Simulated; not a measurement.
# Charge state +1 of Mg_i (void) in AlN (F-43m)

One charge state (+1) of a interstitial in AlN (F-43m), run in a cell of 54 host atoms with 1 Mg put in.

Program: an electronic-structure code. Level of theory: plane-wave PAW DFT, r2SCAN; relaxation and single points of a defect supercell at fixed charge in a uniform background. Results are calculated unless marked as measured.

## Step 1: Starting point

The cell holds 55 atoms: 27 Al, 27 N and 1 Mg. Cell: a = 9.269 Å, b = 9.269 Å, c = 9.269 Å, α = 60.0°, β = 60.0°, γ = 60.0°. It derives from AlN (space group F-43m). Nearest the centre at fractional (0.167, 0.833, 0.833): Mg55 at 0.00 Å, N18 at 1.89 Å, N36 at 1.89 Å, N14 at 1.89 Å, N6 at 1.89 Å, Al35 at 2.18 Å, Al31 at 2.18 Å, Al23 at 2.18 Å. The cell carries charge +1.

Coordinates:

```xyz
55
Lattice="0.0000 6.5542 6.5542 6.5542 0.0000 6.5542 6.5542 6.5542 0.0000" Properties=species:S:1:pos:R:3 pbc="T T T"
Al    0.0000    0.0000    0.0000
N     1.0924    1.0924    1.0924
Al    2.1847    2.1847    0.0000
N     3.2771    3.2771    1.0924
Al    4.3695    4.3695    0.0000
N     5.4618    5.4618    1.0924
Al    2.1847    0.0000    2.1847
N     3.2771    1.0924    3.2771
Al    4.3695    2.1847    2.1847
N     5.4618    3.2771    3.2771
Al    6.5542    4.3695    2.1847
N     7.6466    5.4618    3.2771
Al    4.3695    0.0000    4.3695
N     5.4618    1.0924    5.4618
Al    6.5542    2.1847    4.3695
N     7.6466    3.2771    5.4618
Al    8.7389    4.3695    4.3695
N     9.8313    5.4618    5.4618
Al    0.0000    2.1847    2.1847
N     1.0924    3.2771    3.2771
Al    2.1847    4.3695    2.1847
N     3.2771    5.4618    3.2771
Al    4.3695    6.5542    2.1847
N     5.4618    7.6466    3.2771
Al    2.1847    2.1847    4.3695
N     3.2771    3.2771    5.4618
Al    4.3695    4.3695    4.3695
N     5.4618    5.4618    5.4618
Al    6.5542    6.5542    4.3695
N     7.6466    7.6466    5.4618
Al    4.3695    2.1847    6.5542
N     5.4618    3.2771    7.6466
Al    6.5542    4.3695    6.5542
N     7.6466    5.4618    7.6466
Al    8.7389    6.5542    6.5542
N     9.8313    7.6466    7.6466
Al    0.0000    4.3695    4.3695
N     1.0924    5.4618    5.4618
Al    2.1847    6.5542    4.3695
N     3.2771    7.6466    5.4618
Al    4.3695    8.7389    4.3695
N     5.4618    9.8313    5.4618
Al    2.1847    4.3695    6.5542
N     3.2771    5.4618    7.6466
Al    4.3695    6.5542    6.5542
N     5.4618    7.6466    7.6466
Al    6.5542    8.7389    6.5542
N     7.6466    9.8313    7.6466
Al    4.3695    4.3695    8.7389
N     5.4618    5.4618    9.8313
Al    6.5542    6.5542    8.7389
N     7.6466    7.6466    9.8313
Al    8.7389    8.7389    8.7389
N     9.8313    9.8313    9.8313
Mg   10.9236    6.5542    6.5542
```

Screening for the image-charge correction: ε∞ = 4.64, ε0 = 8.51, computed on the host (DFPT, PBEsol, on the r2SCAN cell), and a cell off the functional's own equilibrium shifts the ionic part.

The cell's shortest repeat is 9.3 Å.

Spin is on, and the cell's moment is fixed at 1 μB.

## Step 2: Geometry, r2SCAN

Random displacements of about 0.05 Å break the site symmetry at the start, so that the relaxation can reach a distorted minimum if there is one. Forces are taken at one point at (¼, ¼, ¼). The cell holds 1 electron fewer than the neutral one, with a uniform background that keeps it neutral on the whole. The electron count is odd, so at least one spin is unpaired; this run locks the moment at 1 μB.

Contents of qp1_M1.relax/input.yaml:

```yaml
crystal:
  lattice:
    - [0.0, 2.18472995, 2.18472995]
    - [2.18472995, 0.0, 2.18472995]
    - [2.18472995, 2.18472995, 0.0]
  atoms:
    - { symbol: Al, position: [0.0, 0.0, 0.0] }
    - { symbol: "N", position: [0.25, 0.25, 0.25] }
  supercell: [3, 3, 3]
  defects:
    - { interstitial: { symbol: Mg, position: [0.166667, 0.833333, 0.833333] } }
total_charge: 1
basis:
  ecutwfc: 500
  xc_grid: 2
hamiltonian:
  xc: r2scan
  pseudopotentials: { kind: paw, paw: { folder: soft_1 } }
kpoints:
  mp_grid: { grid: [1, 1, 1], shift: [0.25, 0.25, 0.25] }
magnetization:
  spin_polarized: true
  initial_magnetization: 1
  spin_locking: { lock_magnetization: hard }
scf:
  occupations: { method: fixed }
  max_iter: 60
output:
  forces: true
  charged_corrections: { epsilon: 4.64, static_epsilon: 8.51 }
relax:
  f_tol: 0.02
  max_steps: 80
  random_displacement: { amplitude: 0.05, seed: 1286 }
checkpoint:
  write: "../qp1_M1.relax.run"
  compress: false
  write_wavefunctions: true
  write_every: 100000
```

Started as:

```console
$ dft run input.yaml --threads 4 --pin off --max-ram 7536MiB --backend cpu --events-out ev --progress --plain --runs-dir out
```

Numbers of over 12 decimals in the logs are rounded to 6 here.

The log of the run:

```text
[... repeated set-up lines and file paths are left out, and long positions are rounded to six places ...]
Warning: This run holds its total moment fixed (magnetization.spin_locking.lock_magnetization: hard) and mixes its density by anderson or broyden (scf.mixing.algorithm, typed or taken by auto). [...]
Engine: dft, aarch64-unknown-linux-gnu
Pseudopotentials: kind: paw
Pseudopotential: Al, paw, valence charge 3, recommended cutoff 500 eV (meta_gga), soft_1/Al.paw
Pseudopotential: N, paw, valence charge 5, recommended cutoff 500 eV (meta_gga), soft_1/N.paw
Pseudopotential: Mg, paw, valence charge 10, recommended cutoff 500 eV (meta_gga), soft_1/Mg.paw
Functional definition: r2SCAN
  parameter k0 = 0.174
  parameter k1 = 0.065
  parameter a1 = 4.9479
  exchange = r2scan_x(k0 = k0, k1 = k1, a1 = a1)
  correlation = r2scan_c
Crystal: 55 atoms, lattice volume = 563.102 Å³
Basis set: ecut = 500 eV, 14331 PW (Γ), exchange–correlation on 144×144×144 points (8 copies of the dense FFT grid, shifted against one another)
Bands: 168, of which v1, the nominal top of the filled ones, is band 113 counted from 1 (112 counted from 0)
Symmetry: 1 space group operations
k-points: 1
Non-local potential: Al, projectors of the file, l = 0: 2, l = 1: 2, l = 2: 1
Non-local potential: N, projectors of the file, l = 0: 2, l = 1: 2, l = 2: 1
Non-local potential: Mg, projectors of the file, l = 0: 3, l = 1: 2, l = 2: 1
PAW form: soft (Blöchl's): semilocal exchange-correlation on the pseudo side does not see the compensation charge
PAW frozen core: Al, regenerated for the run's functional (the file was generated under x = pbe(κ = 0.804, μ = 0.219515), c = pbe(β = 0.066725))
PAW frozen core: N, regenerated for the run's functional (the file was generated under x = pbe(κ = 0.804, μ = 0.219515), c = pbe(β = 0.066725))
PAW frozen core: Mg, regenerated for the run's functional (the file was generated under x = pbe(κ = 0.804, μ = 0.219515), c = pbe(β = 0.066725))
PAW one-centre angular grid: Al, 302 points (default); XC on 160 Gauss nodes
PAW one-centre angular grid: N, 302 points (default); XC on 160 Gauss nodes
PAW one-centre angular grid: Mg, 302 points (default); XC on 224 Gauss nodes
Initial density: superposition of atomic densities (chi_scale 0.1, normalization cell, long waves kept (reshape's long-wave potential 0.32 eV rms))
Starting moments: Σ|m| = 1 μB on 55 of 55 sites
Initial wavefunctions: pseudopotential atomic-orbital guess
Functional: x = r2scan, c = r2scan; τ floored in thin density (d = 2e-4 eV/Å³)
SCF iter   1: F=—  HF=-27021.130405 eV  |F-HF|=—  |Δ(HF+E_count)|=         —  Δρ=6.95e-2 (↑6.95e-2 ↓6.95e-2)  dr2=1.37e2  dr2_τ=3.77e0  dr2_m=8.59e-2  M=1.000 μB ∫|m|=1.005 μB  β_m=1.20  ethr=3.10e-3  ⟨swp⟩=5.0  Hψ=1150  notcnv=0  defer=104
preconditioner: auto → Resta (q_TF=auto, 2.341 Å⁻¹)  ε∞=3.3  [insulator: Δε(μ)=0.238 eV  Ē_g=15.269 eV  n_scr=112 (ndim 8)  ℏωp=23.1 eV  f_vac=0.000  ε∞_Penn≈3.3]
spin=Collinear: Resta preconditioning applied to the charge; magnetization (m = ρ↑ − ρ↓) channel mixes plain (no charge-response kernel on spin).
SCF iter   2: F=—  HF=-26994.164838 eV  |F-HF|=—  |Δ(HF+E_count)|=    2.70e1  Δρ=3.64e-2 (↑3.63e-2 ↓3.64e-2)  dr2=3.95e1  dr2_τ=2.91e-1  dr2_m=1.71e-2  M=1.000 μB ∫|m|=1.103 μB  β_m=1.20  ethr=3.10e-3  ⟨swp⟩=3.0  Hψ=585  notcnv=0  defer=105  κ⁻¹=1.0e0(r=1)
SCF iter   3: F=—  HF=-26988.564124 eV  |F-HF|=—  |Δ(HF+E_count)|=    5.60e0  Δρ=1.81e-2 (↑1.80e-2 ↓1.81e-2)  dr2=5.21e0  dr2_τ=1.20e-1  dr2_m=1.36e-2  M=1.000 μB ∫|m|=1.154 μB  β_m=1.20  ethr=3.10e-3  ⟨swp⟩=3.0  Hψ=710  notcnv=0  defer=106  κ⁻¹=6.9e-2(r=2)
SCF iter   4: F=—  HF=-26989.206404 eV  |F-HF|=—  |Δ(HF+E_count)|=   6.42e-1  Δρ=1.22e-2 (↑1.22e-2 ↓1.19e-2)  dr2=1.74e0  dr2_τ=2.36e-2  dr2_m=1.19e-2  M=1.000 μB ∫|m|=1.114 μB  β_m=1.20  ethr=2.32e-3  ⟨swp⟩=3.0  Hψ=411  notcnv=0  defer=105  κ⁻¹=1.1e-2(r=3)
SCF iter   5: F=—  HF=-26989.521001 eV  |F-HF|=—  |Δ(HF+E_count)|=   3.15e-1  Δρ=7.57e-3 (↑7.57e-3 ↓5.20e-3)  dr2=1.32e0  dr2_τ=4.71e-3  dr2_m=2.22e-2  M=1.000 μB ∫|m|=1.131 μB  β_m=1.20  ethr=7.71e-4  ⟨swp⟩=2.5  Hψ=580  notcnv=0  defer=107  κ⁻¹=1.5e-3(r=4)
SCF iter   6: F=—  HF=-26989.521972 eV  |F-HF|=—  |Δ(HF+E_count)|=   9.72e-4  Δρ=7.50e-3 (↑7.50e-3 ↓5.20e-3)  dr2=1.30e0  dr2_τ=4.61e-3  dr2_m=2.09e-2  M=1.000 μB ∫|m|=1.129 μB  β_m=1.20  ethr=5.87e-4  ⟨swp⟩=1.0  Hψ=238  notcnv=0  defer=99  κ⁻¹=1.7e-6(r=5)
SCF iter   7: F=—  HF=-26989.286258 eV  |F-HF|=—  |Δ(HF+E_count)|=   2.36e-1  Δρ=3.04e-3 (↑3.04e-3 ↓2.79e-3)  dr2=9.48e-2  dr2_τ=3.09e-3  dr2_m=1.97e-2  M=1.000 μB ∫|m|=1.106 μB  β_m=1.20  ethr=5.79e-4  ⟨swp⟩=3.5  Hψ=655  notcnv=0  defer=104  κ⁻¹=8.4e-7(r=6)
SCF iter   8: F=—  HF=-26989.365898 eV  |F-HF|=—  |Δ(HF+E_count)|=   7.96e-2  Δρ=2.69e-3 (↑2.69e-3 ↓1.24e-3)  dr2=1.44e-1  dr2_τ=6.25e-4  dr2_m=1.04e-2  M=1.000 μB ∫|m|=1.104 μB  β_m=1.20  ethr=4.21e-5  ⟨swp⟩=3.0  Hψ=527  notcnv=0  defer=107  κ⁻¹=8.4e-7(r=7)
SCF iter   9: F=—  HF=-26989.373782 eV  |F-HF|=—  |Δ(HF+E_count)|=   7.88e-3  Δρ=1.63e-3 (↑1.63e-3 ↓6.54e-4)  dr2=4.44e-2  dr2_τ=1.78e-4  dr2_m=4.47e-3  M=1.000 μB ∫|m|=1.121 μB  β_m=1.20  ethr=4.21e-5  ⟨swp⟩=3.0  Hψ=469  notcnv=0  defer=107  κ⁻¹=5.3e-7(r=8)
SCF iter  10: F=—  HF=-26989.399367 eV  |F-HF|=—  |Δ(HF+E_count)|=   2.56e-2  Δρ=2.04e-3 (↑2.04e-3 ↓3.56e-4)  dr2=7.28e-2  dr2_τ=1.59e-4  dr2_m=5.42e-3  M=1.000 μB ∫|m|=1.135 μB  β_m=1.20  ethr=1.97e-5  ⟨swp⟩=3.0  Hψ=471  notcnv=0  defer=107  κ⁻¹=1.3e-6(r=8)
SCF iter  11: F=—  HF=-26989.400025 eV  |F-HF|=—  |Δ(HF+E_count)|=   6.58e-4  Δρ=2.06e-3 (↑2.06e-3 ↓3.57e-4)  dr2=7.40e-2  dr2_τ=1.63e-4  dr2_m=5.49e-3  M=1.000 μB ∫|m|=1.135 μB  β_m=1.20  ethr=1.97e-5  ⟨swp⟩=1.0  Hψ=352  notcnv=0  defer=107  κ⁻¹=5.8e-7(r=8)
SCF iter  12: F=—  HF=-26989.395361 eV  |F-HF|=—  |Δ(HF+E_count)|=   4.66e-3  Δρ=2.20e-3 (↑2.20e-3 ↓3.52e-4)  dr2=8.66e-2  dr2_τ=1.93e-4  dr2_m=6.23e-3  M=1.000 μB ∫|m|=1.138 μB  β_m=1.20  ethr=1.97e-5  ⟨swp⟩=2.5  Hψ=406  notcnv=0  defer=107  κ⁻¹=8.8e-7(r=8)
SCF iter  13: F=—  HF=-26989.399988 eV  |F-HF|=—  |Δ(HF+E_count)|=   4.63e-3  Δρ=2.21e-3 (↑2.21e-3 ↓3.49e-4)  dr2=8.72e-2  dr2_τ=1.93e-4  dr2_m=6.26e-3  M=1.000 μB ∫|m|=1.138 μB  β_m=1.20  ethr=1.97e-5  ⟨swp⟩=2.0  Hψ=402  notcnv=0  defer=107  κ⁻¹=1.1e-6(r=8)
SCF iter  14: F=—  HF=-26989.380590 eV  |F-HF|=—  |Δ(HF+E_count)|=   1.94e-2  Δρ=1.79e-3 (↑1.79e-3 ↓4.02e-4)  dr2=5.97e-2  dr2_τ=1.36e-4  dr2_m=4.00e-3  M=1.000 μB ∫|m|=1.140 μB  β_m=1.20  ethr=1.97e-5  ⟨swp⟩=3.0  Hψ=468  notcnv=0  defer=107  κ⁻¹=1.2e-6(r=8)
[...]
SCF iter   2: F=—  HF=-26994.681772 eV  |F-HF|=—  |Δ(HF+E_count)|=   1.38e-5  Δρ=5.94e-5 (↑5.94e-5 ↓5.90e-5)  dr2=6.85e-5  dr2_τ=3.75e-7  dr2_m=1.71e-8  M=1.000 μB ∫|m|=1.114 μB  β_m=1.20  ethr=5.74e-8  ⟨swp⟩=1.5  Hψ=462  notcnv=0  defer=98  κ⁻¹=1.0e0(r=1)
SCF iter   3: F=—  HF=-26994.681530 eV  |F-HF|=—  |Δ(HF+E_count)|=   2.42e-4  Δρ=2.72e-5 (↑2.64e-5 ↓2.72e-5)  dr2=1.20e-5  dr2_τ=1.11e-7  dr2_m=2.89e-8  M=1.000 μB ∫|m|=1.114 μB  β_m=1.20  ethr=3.05e-8  ⟨swp⟩=2.5  Hψ=461  notcnv=0  defer=98  κ⁻¹=2.3e-1(r=2)
SCF iter   4: F=—  HF=-26994.681531 eV  |F-HF|=—  |Δ(HF+E_count)|=   1.32e-6  Δρ=1.06e-5 (↑1.06e-5 ↓1.04e-5)  dr2=2.07e-6  dr2_τ=1.57e-8  dr2_m=2.75e-9  M=1.000 μB ∫|m|=1.114 μB  β_m=1.20  ethr=5.32e-9  ⟨swp⟩=2.0  Hψ=424  notcnv=0  defer=98  κ⁻¹=5.7e-3(r=3)
SCF iter   5: F=—  HF=-26994.681531 eV  |F-HF|=—  |Δ(HF+E_count)|=   3.02e-7  Δρ=4.23e-6 (↑4.23e-6 ↓4.13e-6)  dr2=2.64e-7  dr2_τ=2.54e-9  dr2_m=6.04e-9  M=1.000 μB ∫|m|=1.114 μB  β_m=1.20  ethr=9.22e-10  ⟨swp⟩=2.0  Hψ=461  notcnv=0  defer=98  κ⁻¹=1.1e-3(r=4)
SCF iter   6: F=—  HF=-26994.681531 eV  |F-HF|=—  |Δ(HF+E_count)|=   8.31e-8  Δρ=2.34e-6 (↑2.10e-6 ↓2.34e-6)  dr2=6.60e-8  dr2_τ=6.34e-10  dr2_m=1.15e-9  M=1.000 μB ∫|m|=1.114 μB  β_m=1.20  ethr=4.44e-11  ⟨swp⟩=3.5  Hψ=795  notcnv=0  κ⁻¹=4.2e-4(r=5)
SCF iter   7: F=—  HF=-26994.681531 eV  |F-HF|=—  |Δ(HF+E_count)|=   2.02e-8  Δρ=1.25e-6 (↑1.25e-6 ↓1.14e-6)  dr2=1.86e-8  dr2_τ=1.96e-10  dr2_m=2.36e-10  M=1.000 μB ∫|m|=1.114 μB  β_m=1.20  ethr=2.93e-11  ⟨swp⟩=3.0  Hψ=779  notcnv=0  κ⁻¹=9.5e-5(r=6)
SCF iter   8: F=-26994.681531 eV  HF=-26994.681531 eV  |F-HF|=1.44e-9  |Δ(HF+E_count)|=   9.96e-9  Δρ=4.05e-7 (↑3.84e-7 ↓4.05e-7)  dr2=1.91e-9  dr2_τ=2.76e-11  dr2_m=3.51e-11  M=1.000 μB ∫|m|=1.114 μB  ethr=8.28e-12  ⟨swp⟩=3.0  Hψ=684  notcnv=0
SCF 8 converged in 8 iterations: F = -26994.681531 eV  dr2 = 1.91e-9
relax step   8: F+E_penalty+E_count = -26994.68153146 eV  Δ(F+E_penalty+E_count) = -1.267e-4 eV  max|allowed force component| = 5.244e-3 eV/Å  Δτ_max = 0.0026 Å  (8 SCF iters, accepted)
NSCF: frozen V_eff on 1 k-points
the band table was solved once a step of the walk had ended and its energy, with any forces and stress, was formed, with the checks that follow a solve (1969 applications of the Hamiltonian). They found nothing against the state; [...]
iter 1 solved again at ethr=1.00e-12 eV; its pass at ethr=3.10e-3 eV (dr2=1.92e-9 eV) is discarded
SCF iter   1: F=—  HF=-26994.681531 eV  |F-HF|=—  |Δ(HF+E_count)|=         —  Δρ=4.05e-7 (↑3.84e-7 ↓4.05e-7)  dr2=1.91e-9  dr2_τ=2.76e-11  dr2_m=3.47e-11  M=1.000 μB ∫|m|=1.114 μB  β_m=1.20  ethr=1.00e-12  ⟨swp⟩=2.5  Hψ=1147  notcnv=0
SCF iter   2: F=-26994.681531 eV  HF=-26994.681531 eV  |F-HF|=8.48e-10  |Δ(HF+E_count)|=  7.86e-10  Δρ=2.86e-7 (↑2.86e-7 ↓2.81e-7)  dr2=1.05e-9  dr2_τ=1.31e-11  dr2_m=1.67e-12  M=1.000 μB ∫|m|=1.114 μB  ethr=1.00e-12  ⟨swp⟩=2.0  Hψ=491  notcnv=0
SCF 9 converged in 2 iterations: F = -26994.681531 eV  dr2 = 1.05e-9
NSCF: frozen V_eff on 1 k-points
the band table was solved once a step of the walk had ended and its energy, with any forces and stress, was formed, with the checks that follow a solve (1306 applications of the Hamiltonian). They found nothing against the state; [...]
SCF converged after 2 iterations
Stability not checked: this state was not tested for a lower state beside it, because the mixer in use, unlike msr1, does not test its closes by its own steps (another_mixer; see scf.mixing.algorithm and scf.lower_state_search)
Magnetization: 1.0000 μB (113.0000 up, 112.0000 down)
Absolute magnetization: 1.1126 μB (∫|ρ↑−ρ↓|, with the PAW one-centre terms)
Spin contamination: 0.0043 ħ² per cell (⟨S²⟩ above its minimum at these occupations)
Per-site moments (μB) at R_I (Å): [(0.0030943, 0.750717), (0.000918737, 0.752647), (0.000785229, 0.776091), [... 52 left out ...]
Free energy (F): -26994.681531 eV
Harris-Foulkes:  -26994.681531 eV  (|F-HF|=8.48e-10)
Internal energy: -26994.681531 eV  (E = F + TS)
E sigma→0 (E₀):  -26994.681531 eV
Fermi energy:    11.101580 (↑ 11.101580, ↓ 6.939753) eV
--- Per-component energies (eV) ---
  E_band       = 32.691959
  E_kinetic    = 4345.786696
  E_local      = -7779.050044  (includes V_loc(G=0)·N_el)
  E_nonlocal   = 1371.477663
  E_hartree    = 2927.677406
  E_xc         = -2623.528705
  E_vxc        = -3216.382037  (∫ρ·V_xc dr)
  E_paw        = -16636.518985  (= ΣΔE_a)
  E_vpaw       = -716.096191  (= ΣTr[D̂ρ^β])
  E_aug_tail   = -0.000235  (compensation charges beyond the density's cutoff)
  E_vtau       = 171.601409  (kinetic-family band-sum trace: ∫τ·v_τ [+ j·A + Jᵃ·Aᵃ] dr)
  E_ewald      = -8598.077951
  E_core_change = -2.447376  (= ΣΔE_core)
  E_smearing   = -0.000000  (= −TS)
  E_closure    = -0.000000  (closes the sum)
  E_deformation_potential = 17.629113  (in the stress; not in F)
  Σ components = -26994.681531   (vs F -26994.681531, Δ=0.00e0)
--- Forces (eV/Å), atoms counted from 1 ---
  atom   1  Al    -0.00309260     0.00088431    -0.00224298
  atom   2  N      0.00163491     0.00180654     0.00333362
  [... 2 atoms left out ...]
  atom   5  Al    -0.00021350     0.00311235     0.00354882
  atom   6  N     -0.00159642    -0.00318018    -0.00146018
  [... 6 atoms left out ...]
  atom  13  Al    -0.00169654     0.00106537    -0.00064504
  atom  14  N      0.00265927    -0.00028990     0.00021432
  [... 3 atoms left out ...]
  atom  18  N     -0.00180377     0.00075269     0.00232885
  [... 4 atoms left out ...]
  atom  23  Al    -0.00500276    -0.00015656    -0.00015622
  [... 7 atoms left out ...]
  atom  31  Al    -0.00248712     0.00076438    -0.00064004
  [... 3 atoms left out ...]
  atom  35  Al    -0.00046942    -0.00176950    -0.00006839
  atom  36  N     -0.00135521    -0.00049944     0.00003183
  [... 18 atoms left out ...]
  atom  55  Mg     0.00172797     0.00049194    -0.00448532
  max |Σ_I F_I| component: 2.02e-2 eV/Å
--- Charged-cell corrections in eV (Makov–Payne, q = +1.000 e, ε = 8.510) ---
  F (periodic)     = -26994.681531  (uncorrected; the corrections below are reported, never added to it)
  E_corr1          = +0.295917  (monopole, q²α_M/2εL)
  F Makov-Payne    = -26994.385615  (F + E_corr1; no measured alignment; for a localised charge, not one spread in a band: unchecked)
  no potential alignment in this run, which stands beside a crystal: run the host's input off dft write-host-input, and read the two finished runs by dft place-levels (neither reads a slab, a wire or a sheet, whose cell leaves a vacuum)
--- Band table (eV) ---
  k-point 0 ↑: bands = ["-68.7084", "-33.8785", "-33.8755", "-33.8429", [... 160 left out ...] "18.7712", "18.8333", "18.8880", "18.9909"]
  k-point 0 ↓: bands = ["-68.6989", "-33.8717", "-33.8687", "-33.8153", [... 160 left out ...] "18.8355", "18.9055", "18.9719", "19.0797"]
--- Relaxed structure (8 steps of the walk, 8 accepted, 0 SCFs on fresh bases) ---
  F+E_penalty+E_count = -26994.68153146 eV   max|allowed force component| = 5.244e-3 eV/Å
  atoms:
    - { symbol: Al, position: [-0.014730, 0.013561, 0.016145] }
    - { symbol: N, position: [0.085046, 0.085898, 0.084199] }
    [... 2 atoms left out ...]
    - { symbol: Al, position: [-0.014934, 0.013250, 0.650581] }
    - { symbol: N, position: [0.084114, 0.082771, 0.749600] }
    [... 6 atoms left out ...]
    - { symbol: Al, position: [-0.006310, 0.649169, 0.010815] }
    - { symbol: N, position: [0.078359, 0.756996, 0.085787] }
    [... 3 atoms left out ...]
    - { symbol: N, position: [0.078864, 0.756807, 0.744410] }
    [... 4 atoms left out ...]
    - { symbol: Al, position: [0.350660, 0.013590, 0.650755] }
    [... 7 atoms left out ...]
    - { symbol: Al, position: [0.345819, 0.648778, 0.011328] }
    [... 3 atoms left out ...]
    - { symbol: Al, position: [0.345354, 0.649118, 0.659199] }
    - { symbol: N, position: [0.420350, 0.757016, 0.743830] }
    [... 18 atoms left out ...]
    - { symbol: Mg, position: [0.168068, 0.831109, 0.833470] }
```

Run time: 3 min. Hardware: 4 threads of Arm Neoverse V2, shared host; peak memory 1.9 GiB; 12 min of CPU time.

The steps of the relaxation:

| step | energy less that of the first step (eV) | largest force component (eV/Å) |
| --- | --- | --- |
| 1 | 0.0000 | 7.2125 |
| 2 | -3.8897 | 3.2213 |
| 3 | -4.6905 | 2.1318 |
| 4 | -5.1894 | 0.8882 |
| 5 | -5.2678 | 0.2080 |
| 6 | -5.2756 | 0.0811 |
| 7 | -5.2768 | 0.0200 |
| 8 | -5.2769 | 0.0052 |

The atoms that moved most (Å, from the sites as typed, ahead of the random displacement, the mean shift of all atoms taken out):

| atom | dx | dy | dz | length |
| --- | --- | --- | --- | --- |
| Al5 | -0.015 | -0.200 | -0.015 | 0.201 |
| Al23 | -0.012 | 0.013 | 0.199 | 0.199 |
| Al1 | 0.198 | 0.013 | -0.012 | 0.199 |
| Al31 | -0.039 | 0.159 | -0.039 | 0.169 |
| Al35 | -0.160 | 0.033 | -0.040 | 0.169 |
| Al13 | -0.040 | 0.033 | -0.160 | 0.168 |
| N26 | -0.021 | 0.072 | -0.021 | 0.078 |
| N30 | -0.069 | 0.021 | -0.016 | 0.074 |

The largest force component ends at 0.0052 eV/Å, within the tolerance of 0.02 eV/Å. The energy fell by 5.28 eV, counted from the randomly displaced start.

Neighbours of Mg55 at the end:

| atom | distance (Å) |
| --- | --- |
| N6 | 1.905 |
| N36 | 1.911 |
| N14 | 1.911 |
| N18 | 1.913 |
| Al31 | 2.331 |
| Al35 | 2.335 |
| Al13 | 2.336 |
| Al23 | 2.393 |
| Al1 | 2.393 |
| Al5 | 2.398 |

[end of part 1 of 2]

[Logs are printed without paths, hosts, clocks, repeated set-up lines and the standing remarks that a program may print on its own settings, such as how far it seeks lower states.]

[Hosts, paths, dates, database ids (printed as entryN), source tags and the programs' standing remarks are cut or masked in the printed files.]

[A defect's name tells the site on which it was built; relaxed atoms can leave that site.]

[For some hosts the program warned that the k-mesh of the response run may be too coarse for force constants and the static dielectric constant; such warnings are not shown here.]
